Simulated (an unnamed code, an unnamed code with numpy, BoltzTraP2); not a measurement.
# NaN3: deformation potentials from strained cells, part 2 of 2

Wanted: volume and shear deformation potentials of NaN3, with elastic constants from the same runs. The cell was relaxed beforehand at this level; its volume lies 7.3 % under that of the starting entry.

unnamed code; DFT PBEsol, scalar-relativistic, plane waves, PAW.

So far. Step 5 (Strained cell: uniform, -0.5 %): The pressure is 0.19 GPa.

**9. Strained cell: along y, -0.5 %**

The opposite sign, so that central differences cancel the even orders.

The cell differs from the one that the last finished run ended in (a 4.299 → 4.278 Å, b 4.299 → 4.278 Å, γ 88.5 → 87.9°).

input.yaml

```yaml
crystal:
  lattice:
    - [3.0787895706, -2.9702929099, 0.0523689963]
    - [3.0787895706, 2.9702929099, 0.0523689963]
    - [-1.7751655696, 0.0, 4.3749351908]
  atoms:
    - { symbol: Na, position: [0.0, 0.0, 0.0] }
    - { symbol: "N", position: [0.0, 0.0, 0.5], spin: 1.77 }
    - { symbol: "N", position: [0.4395046129, 0.4395046129, 0.3806042441] }
    - { symbol: "N", position: [0.5604953871, 0.5604953871, 0.6193957559] }
kpoints:
  mp_grid: { grid: [8, 8, 6] }
hamiltonian:
  xc: pbesol
scf:
  occupations: { method: gaussian, width: 0.01 }
  n_extra_bands: 7
output:
  forces: true
  stress: true
  eigenvalues: true
  populations: true
  eigenstates: { kpoints: [[0.0, 0.5, 0.0], [0.5, 0.0, 0.0], [0.5, 0.5, 0.0]] }
  write_potential: true
  volumetric_format: npy
magnetization:
  spin_polarized: true
relax:
  adjacent_minimum: "off"
  f_tol: 0.002
  max_steps: 30
```

Started as:

```
$ dft run input.yaml --threads 2 --pin off --max-ram 5120MiB --backend cpu --events-out ev --progress --plain --runs-dir out
```

Numbers of over 12 decimals in the logs are rounded to 6 here.

Log:

```text
[...]
Crystal: 4 atoms, lattice volume = 80.569 Å³
Basis set: ecut = 420 eV, 1577 PW (Γ), exchange–correlation on 60×60×64 points (8 copies of the dense FFT grid, shifted against one another)
Bands: 19, of which v1, the nominal top of the filled ones, is band 12 counted from 1 (11 counted from 0)
Symmetry: 4 space group operations
[...]
- { symbol: N, position: [0.0, 0.0, 0.5] }
    - { symbol: N, position: [0.439716, 0.439716, 0.380482] }
    - { symbol: N, position: [0.560284, 0.560284, 0.619518] }
--- Löwdin populations: 4 sites ---
  site symbol       q [e]    m [muB]
     0     Na      8.3230    -0.0334
     1      N      5.6377     2.0558
     2      N      4.9231    -0.0092
     3      N      4.9231    -0.0092
  spilling = 0.008045 (of n_electrons = 24.000000)
[key lines of the parts left out:]
SCF converged after 5 iterations
Magnetization: 2.0000 μB (13.0000 up, 11.0000 down)
Free energy (F): -2607.700843 eV
Fermi energy:    1.825852 eV
P = ⅓ Tr σ = 0.0125 GPa (0.125 kbar)
```

The job ended after 11 s (2 threads of Intel Xeon 6975P-C (Granite Rapids), shared host; peak memory 0.59 GiB).

From the run's Fermi level; bands 1 to 24 are filled; both spin channels merged, filled and empty levels each in order. Levels at the listed points:

```csv
k1,k2,k3,band 22 (eV),band 23 (eV),band 24 (eV),band 25 (eV),band 26 (eV),band 27 (eV)
0,0.5,0,-2.35,-1.692,-0.6097,0.2698,0.8419,1.42
0.5,0,0,-2.35,-1.692,-0.6097,0.2698,0.8419,1.42
0.5,0.5,0,-2.267,-1.512,-0.2697,0.7335,0.7636,0.9572
```

**10. Strained cell: along z, +0.5 %**

A stretch along z gives the potentials and stresses for that axis.

The cell differs from the one that the last finished run ended in (a 4.278 → 4.289 Å, b 4.278 → 4.289 Å, c 4.721 → 4.742 Å, γ 87.9 → 88.2°).

Edit input.yaml of step 9 so:

```diff
@@ -2,5 +2,5 @@
   lattice:
-    - [3.0787895706, -2.9702929099, 0.0523689963]
-    - [3.0787895706, 2.9702929099, 0.0523689963]
-    - [-1.7751655696, 0.0, 4.3749351908]
+    - [3.0787895706, -2.9852190049, 0.0526308413]
+    - [3.0787895706, 2.9852190049, 0.0526308413]
+    - [-1.7751655696, 0.0, 4.3968098668]
   atoms:
```

Log:

```text
[...]
Crystal: 4 atoms, lattice volume = 81.379 Å³
Basis set: ecut = 420 eV, 1589 PW (Γ), exchange–correlation on 60×60×64 points (8 copies of the dense FFT grid, shifted against one another)
Bands: 19, of which v1, the nominal top of the filled ones, is band 12 counted from 1 (11 counted from 0)
Symmetry: 4 space group operations
[...]
- { symbol: N, position: [0.0, 0.0, 0.5] }
    - { symbol: N, position: [0.439880, 0.439880, 0.381094] }
    - { symbol: N, position: [0.560120, 0.560120, 0.618906] }
--- Löwdin populations: 4 sites ---
  site symbol       q [e]    m [muB]
     0     Na      8.3224    -0.0339
     1      N      5.6377     2.0566
     2      N      4.9230    -0.0093
     3      N      4.9230    -0.0093
  spilling = 0.008083 (of n_electrons = 24.000000)
[key lines of the parts left out:]
SCF converged after 5 iterations
Magnetization: 2.0000 μB (13.0000 up, 11.0000 down)
Free energy (F): -2607.700490 eV
Fermi energy:    1.782515 eV
P = ⅓ Tr σ = -0.1287 GPa (-1.287 kbar)
```

The job ended after 19 s (2 threads; peak memory 0.6 GiB; 38 s of CPU time).

From the run's Fermi level; bands 1 to 24 are filled; both spin channels merged, filled and empty levels each in order. Levels at the listed points:

```csv
k1,k2,k3,band 22 (eV),band 23 (eV),band 24 (eV),band 25 (eV),band 26 (eV),band 27 (eV)
0,0.5,0,-2.349,-1.693,-0.6107,0.2739,0.8442,1.421
0.5,0,0,-2.349,-1.693,-0.6107,0.2739,0.8442,1.421
0.5,0.5,0,-2.277,-1.515,-0.2737,0.7225,0.7689,0.9641
```

The relaxation ends 0.4 meV an atom lower, with a largest force component of 2.6e-4 eV/Å.

**11. Strained cell: along z, -0.5 %**

The opposite sign, so that central differences cancel the even orders.

The cell differs from the one that the last finished run ended in (c 4.742 → 4.701 Å).

Edit input.yaml of step 10 so:

```diff
@@ -2,5 +2,5 @@
   lattice:
-    - [3.0787895706, -2.9852190049, 0.0526308413]
-    - [3.0787895706, 2.9852190049, 0.0526308413]
-    - [-1.7751655696, 0.0, 4.3968098668]
+    - [3.0787895706, -2.9852190049, 0.0521071513]
+    - [3.0787895706, 2.9852190049, 0.0521071513]
+    - [-1.7751655696, 0.0, 4.3530605149]
   atoms:
```

Log:

```text
[...]
Crystal: 4 atoms, lattice volume = 80.569 Å³
Basis set: ecut = 420 eV, 1565 PW (Γ), exchange–correlation on 60×60×64 points (8 copies of the dense FFT grid, shifted against one another)
Bands: 19, of which v1, the nominal top of the filled ones, is band 12 counted from 1 (11 counted from 0)
Symmetry: 4 space group operations
[...]
- { symbol: N, position: [0.0, 0.0, 0.500000] }
    - { symbol: N, position: [0.439153, 0.439153, 0.380096] }
    - { symbol: N, position: [0.560847, 0.560847, 0.619904] }
--- Löwdin populations: 4 sites ---
  site symbol       q [e]    m [muB]
     0     Na      8.3229    -0.0329
     1      N      5.6390     2.0549
     2      N      4.9225    -0.0091
     3      N      4.9225    -0.0091
  spilling = 0.008044 (of n_electrons = 24.000000)
[key lines of the parts left out:]
SCF converged after 3 iterations
Magnetization: 2.0000 μB (13.0000 up, 11.0000 down)
Free energy (F): -2607.700492 eV
Fermi energy:    1.821076 eV
P = ⅓ Tr σ = 0.1331 GPa (1.331 kbar)
```

The job ended after 21 s (2 threads; peak memory 0.6 GiB; 40 s of CPU time).

From the run's Fermi level; bands 1 to 24 are filled; both spin channels merged, filled and empty levels each in order. Levels at the listed points:

```csv
k1,k2,k3,band 22 (eV),band 23 (eV),band 24 (eV),band 25 (eV),band 26 (eV),band 27 (eV)
0,0.5,0,-2.353,-1.681,-0.5976,0.2632,0.8338,1.415
0.5,0,0,-2.353,-1.681,-0.5976,0.2632,0.8338,1.415
0.5,0.5,0,-2.282,-1.504,-0.2631,0.7127,0.7638,0.9573
```

The relaxation ends 0.4 meV an atom lower, with a largest force component of 2.2e-4 eV/Å.

**12. Deformation potentials**

Levels of different cells share no zero. Differences between bands need none; single edges are taken against the potential at the nuclei and a deep semicore band.

This step: DFT PBEsol, scalar-relativistic, plane waves, PAW (unnamed code with numpy post-processing).

This step gave:

```
modulus for uniform scaling (Voigt)     : 12.4 GPa
conduction volume potential             : 3.039 eV, from the deepest semicore band
valence volume potential                : 2.485 eV, from the deepest semicore band
longitudinal constants                  : 12.7, 7.9, 64.5 GPa, along x, y and z of the run's Cartesian frame, ions relaxed
effective acoustic potentials           : 4.8, 3.58 eV, electrons and holes, as the scattering model takes them: the volume part, with a shear part where a uniaxial potential or b and d were obtained; below cubic symmetry the r.m.s. over the strain directions that were run, each counted once
volume deformation potential of the gap : 0.553 eV, dE_gap/dlnV
```

Central differences at +-0.005; hydro per unit volume strain; mean over a degenerate set; potential at the nuclei: smooth potential under a Gaussian of 0.2 Å, mean over atoms; neither reference gives absolute potentials. Deformation, by row:

```csv
strain,band,point,kx (Å⁻¹),ky (Å⁻¹),kz (Å⁻¹),"dE/d(strain), from the electrostatic potential at the nuclei (eV)",the same from the deepest semicore band (eV),lowest branch less the mean (eV),highest branch less the mean (eV)
hydro,conduction,V,-0.507,-0.526,-0.206,1.484,3.039,-,-
hydro,valence,Y,0,1.052,0,0.93,2.485,-,-
xx,conduction,V,-0.507,-0.526,-0.206,1.045,1.323,-,-
xx,valence,Y,0,1.052,0,0.942,1.219,-,-
yy,conduction,V,-0.507,-0.526,-0.206,0.411,-0.298,-,-
yy,valence,Y,0,1.052,0,0.889,0.18,-,-
zz,conduction,V,-0.507,-0.526,-0.206,3.091,8.202,-,-
zz,valence,Y,0,1.052,0,0.966,6.077,-,-
```

One per cent more volume, by uniform scaling, moves the gap of 0.54 eV by +6 meV.

**13. Outcome**

| Quantity | Value |
| --- | --- |
| modulus for uniform scaling (Voigt) | 12.4 GPa |
| conduction volume potential | 3.039 eV, from the deepest semicore band |
| valence volume potential | 2.485 eV, from the deepest semicore band |
| longitudinal constants | 12.7, 7.9, 64.5 GPa, along x, y and z of the run's Cartesian frame, ions relaxed |
| effective acoustic potentials | 4.8, 3.58 eV, electrons and holes, as the scattering model takes them: the volume part, with a shear part where a uniaxial potential or b and d were obtained; below cubic symmetry the r.m.s. over the strain directions that were run, each counted once |
| volume deformation potential of the gap | 0.553 eV, dE_gap/dlnV |

In words: The gap changes by 0.55 eV per unit of uniform volume strain; no pressure coefficient is given, since the simple scheme used here fails for monoclinic and triclinic cells, for very soft cells and where levels near the edge can cross. Uniform shrinking of the cell narrows the gap. Differences between bands need no reference. Shifts of a single edge depend on the reference, and neither one used here is absolute. The cell carries a net moment that comes from the starting order; the ground state may order otherwise, with other bands. Heavy hole masses rest on level differences of a few meV, which the changing plane-wave count disturbs at this cutoff; they can be off by a quarter. With a net moment the two band edges can belong to opposite spins, so this gap need not be an optical one.

[Launcher and loader lines and one remark on files are left out of these logs.]

[Logs are printed without paths, hosts, clocks, repeated set-up lines and the standing remarks that a program may print on its own settings, such as how far it seeks lower states.]

[Hosts, paths, dates, database ids (printed as entryN), source tags and the programs' standing remarks are cut or masked in the printed files.]
